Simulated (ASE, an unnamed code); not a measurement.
## Structural relaxation of LiH10C6IN2O2 (C2/c) (176 atoms)

Aim: bring LiH10C6IN2O2 (C2/c) (176 atoms) to a nearby minimum of the energy and see what moves.

Method: Kohn-Sham DFT, RPBE+D4, PAW (set soft_2), plane waves, in the unnamed code.

### 1. Starting point

The cell holds 176 atoms: 8 Li, 80 H, 48 C, 8 I, 16 N and 16 O. Its edges and angles: a = 14.097 Å, b = 14.036 Å, c = 10.923 Å, α = 90.0°, β = 100.0°, γ = 90.0°. It derives from LiH10C6IN2O2 (C2/c), repeated 1×1×1. LiH10C6IN2O2, space group C2/c, structure from the Crystallography Open Database, 1 x 1 x 1 conventional cells; every coordinate displaced by a Gaussian of 0.03 Å; bonds to H set to neutron lengths (C-H 1.089, N-H 1.015, O-H 0.983, B-H 1.19 Å) where the listed ones are shorter.

Before any run, some limits are plain. The Brillouin zone is sampled at Γ only, in a cell whose shortest periodic width is 11 Å. The levels lack spin–orbit coupling, which is large for the heavy elements here.

### 2. Single point at the start

The forces at the start show how far the geometry lies from a minimum of this functional.

Contents of input.yaml:

```yaml
crystal:
  lattice:
    - [14.097, 0.0, 0.0]
    - [0.0, 14.036, 0.0]
    - [-1.89113, 0.0, 10.75805]
  atoms:
    - { symbol: Li, position: [0.21905, 0.29346, 0.73873] }
    - { symbol: Li, position: [0.77676, 0.29039, 0.75782] }
    - { symbol: Li, position: [0.7211, 0.7924, 0.74751] }
    - { symbol: Li, position: [0.28041, 0.79018, 0.75608] }
    - { symbol: Li, position: [0.78108, 0.70936, 0.2584] }
    - { symbol: Li, position: [0.22122, 0.70931, 0.24602] }
    - { symbol: Li, position: [0.28121, 0.21038, 0.25637] }
    - { symbol: Li, position: [0.72101, 0.2086, 0.24176] }
    - { symbol: H, position: [0.84729, 0.49902, 0.99119] }
    - { symbol: H, position: [0.15083, 0.49888, 0.51151] }
    - { symbol: H, position: [0.34681, 0.99817, 0.99624] }
    - { symbol: H, position: [0.65337, 0.99768, 0.51229] }
    - { symbol: H, position: [0.15377, 0.50578, 0.01319] }
    - { symbol: H, position: [0.84527, 0.50564, 0.48849] }
    - { symbol: H, position: [0.65197, 0.00398, 0.00965] }
    - { symbol: H, position: [0.34572, 0.00523, 0.48425] }
    - { symbol: H, position: [0.72992, 0.46775, 0.9168] }
    - { symbol: H, position: [0.27129, 0.46607, 0.58058] }
    - { symbol: H, position: [0.22785, 0.97091, 0.91858] }
    - { symbol: H, position: [0.76882, 0.97384, 0.57525] }
    - { symbol: H, position: [0.27826, 0.53226, 0.08262] }
    - { symbol: H, position: [0.72284, 0.53019, 0.41602] }
    - { symbol: H, position: [0.77162, 0.02932, 0.08] }
    - { symbol: H, position: [0.22681, 0.02974, 0.42248] }
    - { symbol: H, position: [0.66539, 0.55113, 0.09523] }
    - { symbol: H, position: [0.33597, 0.54498, 0.40901] }
    - { symbol: H, position: [0.16491, 0.04637, 0.09114] }
    - { symbol: H, position: [0.83396, 0.04861, 0.40991] }
    - { symbol: H, position: [0.33487, 0.45044, 0.90692] }
    - { symbol: H, position: [0.66867, 0.44925, 0.59268] }
    - { symbol: H, position: [0.83481, 0.95247, 0.90596] }
    - { symbol: H, position: [0.16267, 0.95268, 0.59219] }
    [... 138 atom lines left out ...]
    - { symbol: O, position: [0.4022, 0.25843, 0.3392] }
    - { symbol: O, position: [0.60225, 0.25643, 0.1606] }
    - { symbol: O, position: [0.10204, 0.24078, 0.65938] }
    - { symbol: O, position: [0.90073, 0.24105, 0.837] }
    - { symbol: O, position: [0.60343, 0.74052, 0.66169] }
    - { symbol: O, position: [0.40385, 0.73941, 0.84407] }
kpoints:
  mp_grid: { grid: [1, 1, 1] }
hamiltonian:
  xc: rpbe
  dispersion: d4
scf:
  occupations: { method: fixed }
output:
  forces: true
  stress: true
  populations: intrinsic
  dos:
    method: { smearing: { sigma: 0.08 } }
    de: 0.1
    projected: { site_lists: { C: [C], H: [H], I: [I], Li: [Li], "N": ["N"] } }
  eigenvalues: true
```

On the command line:

```bash
> dft run input.yaml --threads 4 --pin off --max-ram 8192MiB --backend cpu --events-out ev --progress --plain --runs-dir out
```

Numbers of over 12 decimals in the logs are rounded to 6 here.

The program printed:

```text
Engine: dft, aarch64-unknown-linux-gnu
Pseudopotentials: kind: paw
Pseudopotential: Li, paw, valence charge 3, recommended cutoff 420 eV (normal), Li.paw
Pseudopotential: H, paw, valence charge 1, recommended cutoff 420 eV (normal), H.paw
Pseudopotential: C, paw, valence charge 4, recommended cutoff 420 eV (normal), C.paw
Pseudopotential: I, paw, valence charge 17, recommended cutoff 420 eV (normal), I.paw
Pseudopotential: N, paw, valence charge 5, recommended cutoff 420 eV (normal), N.paw
Pseudopotential: O, paw, valence charge 6, recommended cutoff 420 eV (normal), O.paw
[... 5 lines on functional and potentials left out ...]
Crystal: 176 atoms, lattice volume = 2128.647 Å³
Basis set: ecut = 420 eV, 41671 PW (Γ), exchange–correlation on 192×192×150 points (8 copies of the dense FFT grid, shifted against one another)
Bands: 480, of which v1, the nominal top of the filled ones, is band 304 counted from 1 (303 counted from 0)
Symmetry: 1 space group operations
Space group: P1 (ITA 1), of the structure as read, at distance tolerance 1.3e-4 Å
k-points: 1
[... 17 lines on functional and potentials left out ...]
Initial density: superposition of atomic densities (neutral atoms: chi_scale 0, normalization atom), corrected by the library's trained network
Initial wavefunctions: pseudopotential atomic-orbital guess
Functional: x = rpbe, c = pbe(β = 0.066725)
SCF iter   1: F=—  HF=-90520.607011 eV  |F-HF|=—  |Δ(HF+E_count)|=         —  Δρ=4.97e-3  dr2=4.78e-1  ethr=1.77e-3  ⟨swp⟩=5.0  Hψ=1661  notcnv=0  defer=173
preconditioner: auto → Resta (q_TF=auto, 2.214 Å⁻¹)  ε∞=2.5  [insulator: Δε(μ)=3.887 eV  Ē_g=14.363 eV  n_scr=382 (ndim 8)  ℏωp=17.6 eV  f_vac=0.145  ε∞_Penn≈2.5]
SCF iter   2: F=—  HF=-90520.597549 eV  |F-HF|=—  |Δ(HF+E_count)|=   9.46e-3  Δρ=2.32e-3  dr2=1.07e-1  ethr=7.85e-5  ⟨swp⟩=3.0  Hψ=715  notcnv=0  defer=174
SCF iter   3: F=—  HF=-90520.614842 eV  |F-HF|=—  |Δ(HF+E_count)|=   1.73e-2  Δρ=1.29e-3  dr2=4.04e-2  ethr=1.77e-5  ⟨swp⟩=3.0  Hψ=552  notcnv=0  defer=174
SCF iter   4: F=—  HF=-90520.611830 eV  |F-HF|=—  |Δ(HF+E_count)|=   3.01e-3  Δρ=4.52e-4  dr2=5.37e-3  ethr=6.64e-6  ⟨swp⟩=2.0  Hψ=550  notcnv=0  defer=174
SCF iter   5: F=—  HF=-90520.612379 eV  |F-HF|=—  |Δ(HF+E_count)|=   5.49e-4  Δρ=1.93e-4  dr2=8.97e-4  ethr=8.83e-7  ⟨swp⟩=2.0  Hψ=538  notcnv=0  defer=174
SCF iter   6: F=—  HF=-90520.612677 eV  |F-HF|=—  |Δ(HF+E_count)|=   2.98e-4  Δρ=1.14e-4  dr2=3.34e-4  ethr=1.47e-7  ⟨swp⟩=2.0  Hψ=550  notcnv=0  defer=174
SCF iter   7: F=—  HF=-90520.612714 eV  |F-HF|=—  |Δ(HF+E_count)|=   3.65e-5  Δρ=3.29e-5  dr2=2.51e-5  ethr=5.50e-8  ⟨swp⟩=2.0  Hψ=540  notcnv=0  defer=174
SCF iter   8: F=—  HF=-90520.613265 eV  |F-HF|=—  |Δ(HF+E_count)|=   5.51e-4  Δρ=1.49e-5  dr2=4.88e-6  ethr=4.13e-9  ⟨swp⟩=2.0  Hψ=784  notcnv=0  defer=174
SCF iter   9: F=—  HF=-90520.613270 eV  |F-HF|=—  |Δ(HF+E_count)|=   4.68e-6  Δρ=5.84e-6  dr2=6.85e-7  ethr=8.03e-10  ⟨swp⟩=2.0  Hψ=548  notcnv=0  defer=174
SCF iter  10: F=—  HF=-90520.613271 eV  |F-HF|=—  |Δ(HF+E_count)|=   1.23e-6  Δρ=2.84e-6  dr2=1.88e-7  ethr=1.13e-10  ⟨swp⟩=2.0  Hψ=563  notcnv=0  defer=174
SCF iter  11: F=-90520.613271 eV  HF=-90520.613271 eV  |F-HF|=2.57e-8  |Δ(HF+E_count)|=   1.69e-7  Δρ=9.44e-7  dr2=2.09e-8  ethr=1.64e-11  ⟨swp⟩=19.0  Hψ=4020  notcnv=0
SCF 1 converged in 11 iterations: F = -90520.613271 eV  dr2 = 2.09e-8
  greatest PAW one-centre occupation: 1.000 electrons in one spin orbital (limit 2), on the Li atom at site 1 (counted from 0), in its partial waves of l = 0
SCF converged after 11 iterations
Free energy (F): -90520.613271 eV
Harris-Foulkes:  -90520.613271 eV  (|F-HF|=2.57e-8)
Internal energy: -90520.613271 eV  (E = F + TS)
E sigma→0 (E₀):  -90520.613271 eV
Fermi energy:    0.966270 eV
--- Per-component energies (eV) ---
  E_band       = -7430.494227
  E_kinetic    = 12055.284270
  E_local      = -47618.606148  (includes V_loc(G=0)·N_el)
  E_nonlocal   = 1962.524695
  E_hartree    = 19238.069315
  E_xc         = -6277.826485
  E_vxc        = -7613.269782  (∫ρ·V_xc dr)
  E_paw        = -48280.758166  (= ΣΔE_a)
  E_vpaw       = -4692.498205  (= ΣTr[D̂ρ^β])
  E_aug_tail   = -0.065943  (compensation charges beyond the density's cutoff)
  E_ewald      = -21573.522512
  E_disp       = -23.884101  (pairwise vdW)
  E_core_change = -1.828197  (= ΣΔE_core)
  E_smearing   = -0.000000  (= −TS)
  E_closure    = 0.000000  (closes the sum)
  Σ components = -90520.613271   (vs F -90520.613271, Δ=0.00e0)
--- Forces (eV/Å), atoms counted from 1 ---
  atom   1  Li     0.41704889    -0.35805153     0.11499708
  atom   2  Li     0.14541438    -0.45584733    -0.12376157
  atom   3  Li     0.38893404    -0.08119011    -0.02647266
  atom   4  Li    -0.19281163    -0.06219522     0.11333967
  atom   5  Li    -0.34378848     0.11693356    -0.27356431
  atom   6  Li     0.12325529     0.15201149    -0.06054217
  atom   7  Li    -0.29647517    -0.12024543     0.11209257
  atom   8  Li     0.33017168     0.34020563    -0.00814380
  atom   9  H      0.56382537    -0.21202304     0.08540849
  atom  10  H      1.32316203     0.32575509     0.19151089
  atom  11  H      0.41708992    -0.03844882    -0.24050406
  atom  12  H     -1.01088405    -0.08259901    -0.02097468
  atom  13  H     -0.48165358    -0.23665228     0.32787453
  atom  14  H      0.40721885    -0.00720162    -0.31459308
[...]
atom 175  O     -1.06934632    -1.00843084     0.13174287
  atom 176  O     -2.89699664    -0.09329238    -2.48099501
  max |Σ_I F_I| component: 8.68e-5 eV/Å
--- Stress (GPa, compression-positive) ---
        3.513664      -0.722497      -1.522920
       -0.722497       4.558350      -0.660977
       -1.522921      -0.660977       3.445693
  P = ⅓ Tr σ = 3.8392 GPa (38.392 kbar)
--- Band table (eV) ---
  k-point 0: bands = ["-42.9580", "-42.9292", "-42.8889", "-42.8599", [... 464 levels ...], "11.3291", "11.3729", "11.3946", "11.4175", "11.4537", "11.5021", "11.5228", "11.5472", "11.5918", "11.6118", "11.6548", "11.6789"]
--- intrinsic populations: 176 sites ---
  site symbol       q [e]
     0     Li      2.2600
     1     Li      2.2565
     2     Li      2.2615
[...]
175      O      6.6005
  spilling = -0.000000 (of n_electrons = 608.000000)
```

It took 41 s on 4 threads of Arm Neoverse V2, shared host; peak memory 3.1 GiB.

The column dr2 measures how far the density is from self-consistency, as an energy; F and HF (Harris–Foulkes) agree once it is small.

The run gave:

| Property | Result |
| --- | --- |
| free energy | -90520.6133 eV |
| free energy per atom | -514.3217 eV/atom |
| SCF cycles | 11 |
| pressure | 3.839 GPa |
| r.m.s. force component | 2.538 eV/Å |
| longest force | 21.67 eV/Å |
| Fermi energy | 0.9663 eV |
| gap (highest filled to lowest empty level) | 3.517 eV |

The r.m.s. force component of 2.5 eV/Å and the pressure of 3.8 GPa set the starting point.

Neighbours are counted within 1.34 Å (H-C), 1.21 Å (H-O), 1.85 Å (C-C), 1.62 Å (C-N), 1.73 Å (C-O), 2.52 Å (N-Li), 2.38 Å (O-Li).

Length of the force by element and coordination:

```tsv
element	coordination	atoms	mean length of the force (eV/Å)	spread	least	most
C	all	48	4.56	4.07	0.465	21.7
C	2	16	7.59	5.65	1.65	21.7
C	4	32	3.04	1.39	0.465	6.04
H	all	80	1.27	0.910	0.116	5.13
I	all	8	0.159	0.0526	0.0836	0.266
Li	all	8	0.395	0.119	0.205	0.562
N	all	16	6.80	5.96	0.335	20.7
O	all	16	2.20	1.31	0.711	5.18
```

### 3. Relaxation

With the cell held, the atoms are moved downhill towards a nearby minimum.

input.yaml, the sections that differ from step 2:

```yaml
output:
  forces: true
relax:
  f_tol: 0.03
  max_steps: 200
# crystal, kpoints, hamiltonian, scf: as in step 2
```

The program printed:

```text
[...]
Crystal: 176 atoms, lattice volume = 2128.647 Å³
Basis set: ecut = 420 eV, 41671 PW (Γ), exchange–correlation on 192×192×150 points (8 copies of the dense FFT grid, shifted against one another)
Bands: 480, of which v1, the nominal top of the filled ones, is band 304 counted from 1 (303 counted from 0)
Symmetry: 1 space group operations
[...]
k-points: 1
[...]
SCF iter   1: F=—  HF=-90520.606293 eV  |F-HF|=—  |Δ(HF+E_count)|=         —  Δρ=4.97e-3  dr2=4.79e-1  ethr=1.77e-3  ⟨swp⟩=6.0  Hψ=1464  notcnv=0  defer=174
[...]
SCF iter   3: F=—  HF=-90520.615608 eV  |F-HF|=—  |Δ(HF+E_count)|=   1.87e-2  Δρ=1.37e-3  dr2=4.57e-2  ethr=1.78e-5  ⟨swp⟩=4.0  Hψ=554  notcnv=0  defer=92
automatic band count: iteration 3 solves 398 bands in place of 480: the levels show a gap, and the empty bands left out lie too high to hold charge; the band table lists the bands solved (type scf.n_extra_bands for more)
SCF iter   4: F=—  HF=-90520.611653 eV  |F-HF|=—  |Δ(HF+E_count)|=   3.95e-3  Δρ=4.42e-4  dr2=5.17e-3  ethr=7.52e-6  ⟨swp⟩=3.0  Hψ=552  notcnv=0  defer=92
[...]
SCF iter   8: F=-90520.613269 eV  HF=-90520.613264 eV  |F-HF|=4.42e-6  |Δ(HF+E_count)|=   1.68e-5  Δρ=1.41e-5  dr2=4.33e-6  ethr=3.70e-9  ⟨swp⟩=4.0  Hψ=1152  notcnv=0
SCF 1 converged in 8 iterations: F = -90520.613269 eV  dr2 = 4.33e-6
[...]
relax step   1: F+E_penalty+E_count = -90520.61326880 eV  Δ(F+E_penalty+E_count) = +0.000e0 eV  max|allowed force component| = 1.969e1 eV/Å  Δτ_max = 0.0000 Å  (8 SCF iters, dr2 threshold 2.25e-5 eV, accepted)
[... from here on, the SCF cycles and remarks between the steps are left out ...]
relax step   2: F+E_penalty+E_count = -90529.63570507 eV  Δ(F+E_penalty+E_count) = -9.022e0 eV  max|allowed force component| = 2.182e0 eV/Å  Δτ_max = 0.1946 Å  (8 SCF iters, dr2 threshold 1.00e-4 eV, accepted)
relax step   3: F+E_penalty+E_count = -90530.63664912 eV  Δ(F+E_penalty+E_count) = -1.001e0 eV  max|allowed force component| = 6.722e-1 eV/Å  Δτ_max = 0.2000 Å  (8 SCF iters, dr2 threshold 1.00e-4 eV, accepted)
relax step   4: F+E_penalty+E_count = -90530.89575663 eV  Δ(F+E_penalty+E_count) = -2.591e-1 eV  max|allowed force component| = 2.483e-1 eV/Å  Δτ_max = 0.1471 Å  (8 SCF iters, dr2 threshold 2.82e-5 eV, accepted)
relax step   5: F+E_penalty+E_count = -90530.94738265 eV  Δ(F+E_penalty+E_count) = -5.163e-2 eV  max|allowed force component| = 1.829e-1 eV/Å  Δτ_max = 0.0853 Å  (8 SCF iters, dr2 threshold 5.85e-6 eV, accepted)
relax step   6: F+E_penalty+E_count = -90531.00910624 eV  Δ(F+E_penalty+E_count) = -6.172e-2 eV  max|allowed force component| = 1.443e-1 eV/Å  Δτ_max = 0.0986 Å  (9 SCF iters, dr2 threshold 4.56e-6 eV, accepted)
relax step   7: F+E_penalty+E_count = -90531.01056451 eV  Δ(F+E_penalty+E_count) = -1.458e-3 eV  max|allowed force component| = 7.109e-2 eV/Å  Δτ_max = 0.0704 Å  (8 SCF iters, dr2 threshold 1.13e-5 eV, accepted)
relax step   8: F+E_penalty+E_count = -90531.03652407 eV  Δ(F+E_penalty+E_count) = -2.596e-2 eV  max|allowed force component| = 6.252e-2 eV/Å  Δτ_max = 0.0403 Å  (9 SCF iters, dr2 threshold 1.23e-6 eV, accepted)
relax step   9: F+E_penalty+E_count = -90531.03763853 eV  Δ(F+E_penalty+E_count) = -1.114e-3 eV  max|allowed force component| = 7.142e-2 eV/Å  Δτ_max = 0.0128 Å  (6 SCF iters, dr2 threshold 9.49e-7 eV, accepted)
relax step  10: F+E_penalty+E_count = -90531.03696508 eV  Δ(F+E_penalty+E_count) = +6.735e-4 eV  max|allowed force component| = 5.405e-2 eV/Å  Δτ_max = 0.0377 Å  (8 SCF iters, dr2 threshold 3.94e-6 eV, rejected (line search))
relax step  11: F+E_penalty+E_count = -90531.04474570 eV  Δ(F+E_penalty+E_count) = -7.107e-3 eV  max|allowed force component| = 2.272e-2 eV/Å  Δτ_max = 0.0189 Å  (9 SCF iters, accepted)
dispersion: the relaxed geometry stands within reach of a switch of an atom's C6, across which e_disp changes (each atom's share, over what another start of this relaxation can change, on this fixed cell, each atom moved by 0.025 Å at the most, [...]
SCF converged after 9 iterations
Free energy (F): -90531.044746 eV
[...]
Internal energy: -90531.044746 eV  (E = F + TS)
E sigma→0 (E₀):  -90531.044746 eV
Fermi energy:    0.787923 eV
[...]
--- Forces (eV/Å), atoms counted from 1 ---
  atom   1  Li    -0.00254259    -0.00011388    -0.00033609
  atom   2  Li    -0.00138036    -0.00030557     0.00358529
  atom   3  Li     0.00009418    -0.00228375    -0.00065242
  atom   4  Li    -0.00288809    -0.00026339    -0.00150488
  atom   5  Li    -0.00101658     0.00117309     0.00355231
  atom   6  Li    -0.00016126    -0.00075823     0.00108099
  atom   7  Li     0.00025636    -0.00018226     0.00016646
  atom   8  Li     0.00215754    -0.00112739    -0.00275983
  atom   9  H      0.00068578    -0.00065541    -0.00143866
  atom  10  H      0.00146810    -0.00129685     0.00024857
  atom  11  H      0.00004944    -0.00019079    -0.00185242
  atom  12  H      0.00048922    -0.00350355     0.00019582
  atom  13  H      0.00021085     0.00133922     0.00020634
  atom  14  H     -0.00033189    -0.00045212    -0.00107294
[...]
atom 175  O     -0.00595718    -0.00084251    -0.00316552
  atom 176  O      0.00565735    -0.00004794     0.00576885
  max |Σ_I F_I| component: 4.99e-5 eV/Å
--- Relaxed structure (11 steps of the walk, 10 accepted, 0 SCFs on fresh bases) ---
  F+E_penalty+E_count = -90531.04474570 eV   max|allowed force component| = 2.272e-2 eV/Å
  atoms:
    - { symbol: Li, position: [0.221850, 0.291242, 0.744650] }
    - { symbol: Li, position: [0.779286, 0.291745, 0.754909] }
    - { symbol: Li, position: [0.721580, 0.791680, 0.744693] }
    - { symbol: Li, position: [0.279332, 0.791901, 0.755667] }
[...]
- { symbol: O, position: [0.407899, 0.739980, 0.840590] }
```

Elapsed: 3.4 min, on 4 threads; peak memory 2.8 GiB.

The program notes that the dispersion model switches parameters near this geometry. Further notices: relaxed geometry near dispersion switch.

Relaxation path:

```tsv
step	energy less that of the first step (eV)	largest force component (eV/Å)
1	0.0000	19.6940
2	-9.0224	2.1817
3	-10.0234	0.6722
4	-10.2825	0.2483
5	-10.3341	0.1829
6	-10.3958	0.1443
7	-10.3973	0.0711
8	-10.4233	0.0625
9	-10.4244	0.0714
10	-10.4237	0.0540
11	-10.4315	0.0227
```

Relaxation step 10 was tried and not accepted.

The atoms that moved most (Å):

```tsv
atom	dx	dy	dz	length
H76	-0.081	-0.268	0.057	0.286
H37	-0.114	0.239	0.068	0.273
H39	-0.092	0.254	0.030	0.272
H79	-0.048	0.266	-0.010	0.271
H78	0.037	0.261	-0.057	0.270
H35	0.091	-0.242	-0.065	0.266
O166	0.034	0.249	-0.032	0.253
H25	0.070	-0.239	0.004	0.250
```

The relaxation changed the energy by -59.3 meV/atom, and atoms moved by 0.15 Å r.m.s., 0.29 Å at most.

### 4. Distances and neighbours after relaxation

Bonds before and after, by the cutoffs listed below:

```tsv
pair	bonds before	bonds after	mean before (Å)	mean after (Å)	spread before (Å)	spread after (Å)
H-C	64	64	1.104	1.098	0.046	0.002
H-O	16	16	0.974	1.002	0.035	0.001
C-C	32	32	1.473	1.498	0.047	0.045
C-N	16	16	1.125	1.162	0.049	0.000
C-O	16	16	1.435	1.431	0.048	0.001
N-Li	16	16	2.040	2.100	0.049	0.010
O-Li	16	16	1.895	2.029	0.036	0.004
```

Density 1.72 g/cm³, 12.09 Å³ an atom.

Pair distribution functions g(r), in bins of 0.2 Å:

```tsv
r (Å)	total	H-H	H-C	H-N	H-O	H-I	H-Li
1.00	3.67	0.00	11.45	0.00	10.05	0.00	0.00
1.20	0.81	0.00	0.69	0.00	0.00	0.00	0.00
1.40	0.83	0.00	0.00	0.00	0.00	0.00	0.00
1.60	0.38	0.00	0.00	0.00	0.00	0.00	0.00
1.80	0.56	2.69	0.00	0.00	0.00	0.00	0.00
2.00	1.36	0.00	2.54	0.00	4.98	0.00	0.00
2.20	1.01	0.83	3.00	0.00	0.00	0.00	0.00
2.40	0.73	1.39	0.00	0.00	0.00	3.92	0.00
2.60	0.85	2.27	0.25	0.80	0.00	0.00	3.02
2.80	0.64	0.62	0.69	1.32	2.75	0.00	0.00
3.00	0.52	0.68	0.57	1.15	0.00	0.00	0.98
3.20	0.96	0.85	0.00	2.66	1.04	0.00	4.09
3.40	1.34	0.93	1.52	0.75	2.32	6.43	0.56
3.60	0.93	1.01	1.08	1.03	0.41	2.38	0.43
3.80	0.73	0.24	0.73	1.07	0.00	0.77	0.74
4.00	1.19	0.97	0.90	1.68	1.27	0.67	1.35
4.20	1.41	0.75	0.93	2.40	1.25	1.78	0.59
4.40	0.71	0.62	0.94	1.32	0.54	0.00	0.46
4.60	0.79	0.50	0.69	0.69	0.74	0.50	2.04
4.80	0.85	1.10	0.62	0.28	0.23	1.44	0.91
5.00	0.99	0.95	0.76	1.05	1.29	1.24	1.31
5.20	1.05	1.24	0.94	0.98	1.22	0.78	2.74
5.40	1.35	1.23	1.40	1.73	0.87	1.10	2.17
5.60	1.19	1.89	1.09	0.69	1.66	0.62	0.00
5.80	0.86	1.03	1.28	0.85	0.60	0.35	0.00
6.00	0.88	0.88	1.08	0.45	1.09	0.89	0.47
6.20	1.14	0.99	1.45	0.56	1.23	1.38	0.93
6.40	0.92	0.78	1.05	1.56	0.65	0.22	0.53
```

Bonds by pair of elements; cutoffs follow the first minimum of g(r), held within bounds set by covalent radii, and pairs that aren't listed don't count as bonded:

```tsv
pair A-B	cutoff (Å)	bonds	mean length (Å)	spread (Å)	shortest (Å)	B about A	A about B
H-C	1.34	64	1.10	0.002	1.09	0.8	1.33
H-O	1.21	16	1.00	0.001	1.00	0.2	1
C-C	1.85	32	1.50	0.045	1.45	1.33	1.33
C-N	1.62	16	1.16	0	1.16	0.333	1
C-O	1.73	16	1.43	0.001	1.43	0.333	1
N-Li	2.52	16	2.1	0.01	2.09	1	2
O-Li	2.43	16	2.03	0.004	2.02	1	2
```

How many atoms have how many bonded neighbours:

```tsv
element	mean	0	1	2	3	4
C	3.33	0	0	16	0	32
H	1	0	80	0	0	0
I	0	8	0	0	0	0
Li	4	0	0	0	0	8
N	2	0	0	16	0	0
O	3	0	0	0	16	0
```

Bond angles, per cent of each kind in bins of 5°:

```tsv
angle (°)	C-C-H	H-C-H	H-C-O	N-Li-O	C-C-O
95–100	0.0	0.0	0.0	25.0	0.0
100–105	0.0	0.0	0.0	0.0	0.0
105–110	70.8	100.0	50.0	0.0	0.0
110–115	29.2	0.0	50.0	25.0	100.0
115–120	0.0	0.0	0.0	50.0	0.0
```

Bond angles (no mean is given where the spread exceeds 20°):

```tsv
angle	count	mean (°)	spread (°)
C-C-H	96	109	1.1
H-C-H	32	108	0.2
H-C-O	32	109	1.4
N-Li-O	32	111	7.9
C-C-O	16	112	0
```

Bond length by coordination (bonds to H left out):

```tsv
element	coordination	atoms	mean bond length (Å)
C	2	16	1.31
C	4	32	1.49
```

Counting bonds as in the table, 67 % of C atoms have 4, all H atoms have 1 and all Li atoms have 4 bonded neighbours. The C-C-H angle averages 109° with a spread of 1.1°.

[end of part 1 of 2]

[Logs are printed without paths, hosts, clocks, repeated set-up lines and the standing remarks that a program may print on its own settings, such as how far it seeks lower states.]

[Hosts, paths, dates, database ids (printed as entryN), source tags and the programs' standing remarks are cut or masked in the printed files.]
